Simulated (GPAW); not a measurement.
Two runs for the Mg K edge of atom 3 in MgSe (P6_3mc). Run A: GPAW, LDA, full core hole (charged cell), 12-atom cell with 7.3 Å between holes, 4×4×4 k points, dipole transitions, Gaussian full width 0.9 eV up to 4 eV, rising linearly to 3.5 eV at 25 eV. Run B has a fault in its input.

Energy from the lowest empty level; intensity scaled to a mean of 1 over the first 20 eV:

```csv
E (eV),A,B
-2.0,0.00,0.00
-1.0,0.00,0.00
0.0,0.00,0.00
1.0,0.18,0.04
2.0,2.13,1.43
3.0,1.79,2.55
4.0,1.88,3.23
5.0,1.70,0.86
6.0,1.05,0.91
7.0,1.01,1.15
8.0,0.93,0.59
9.0,0.84,0.52
10.0,0.91,0.24
11.0,1.02,0.70
12.0,0.89,1.68
13.0,0.74,1.17
14.0,0.73,0.64
15.0,0.79,0.50
16.0,0.82,0.52
17.0,0.78,0.78
18.0,0.74,1.03
19.0,0.70,1.06
20.0,0.68,0.88
21.0,0.67,0.70
22.0,0.65,0.57
23.0,0.61,0.48
24.0,0.58,0.46
25.0,0.56,0.49
26.0,0.58,0.51
27.0,0.60,0.54
28.0,0.63,0.60
29.0,0.63,0.62
30.0,0.63,0.50
31.0,0.63,0.34
32.0,0.64,0.30
```

Q: What went wrong in run B?

The spectrum is summed over the zone centre alone. The scaled spectrum changes by 43 % r.m.s. Another feature, at 4.2 eV (3.52), becomes the highest below 16 eV; the one at 2.3 eV (2.48) is now at 2.6 eV (3.48). Other settings could leave a like mark; this is the one that was changed.

Wall times of the underlying runs (GPAW, LDA, MgSe, cutoff 430 eV), all on 4 MPI ranks of Arm Neoverse V2, shared host:

| run | atoms | k-mesh | spectrum's k-mesh | empty bands | core hole | wall time |
| --- | --- | --- | --- | --- | --- | --- |
| SCF | 4 | 7×7×4 | – | – | – | 24 s |
| core-level spectrum | 12 | 3×3×3 | 4×4×4 | 190 | FCH | 8 min |
| core-level spectrum (altered settings) | 12 | 3×3×3 | 1×1×1 | 190 | FCH | 46 s |

[Banner, clock and machine lines of the logs are left out without a mark of their own.]

[Logs are printed without paths, hosts, clocks, repeated set-up lines and the standing remarks that a program may print on its own settings, such as how far it seeks lower states.]

[Hosts, paths, dates, database ids (printed as entryN), source tags and the programs' standing remarks are cut or masked in the printed files.]

[Lists of maxima count a maximum above −3 eV only where it reaches 4 % of the highest in the window and stands out from its surroundings by 2 % of it (1.5 % where it reaches 55 %); shoulders and weaker maxima are passed over, and of the rest the first, up to two pre-edge ones and the few strongest are named.]
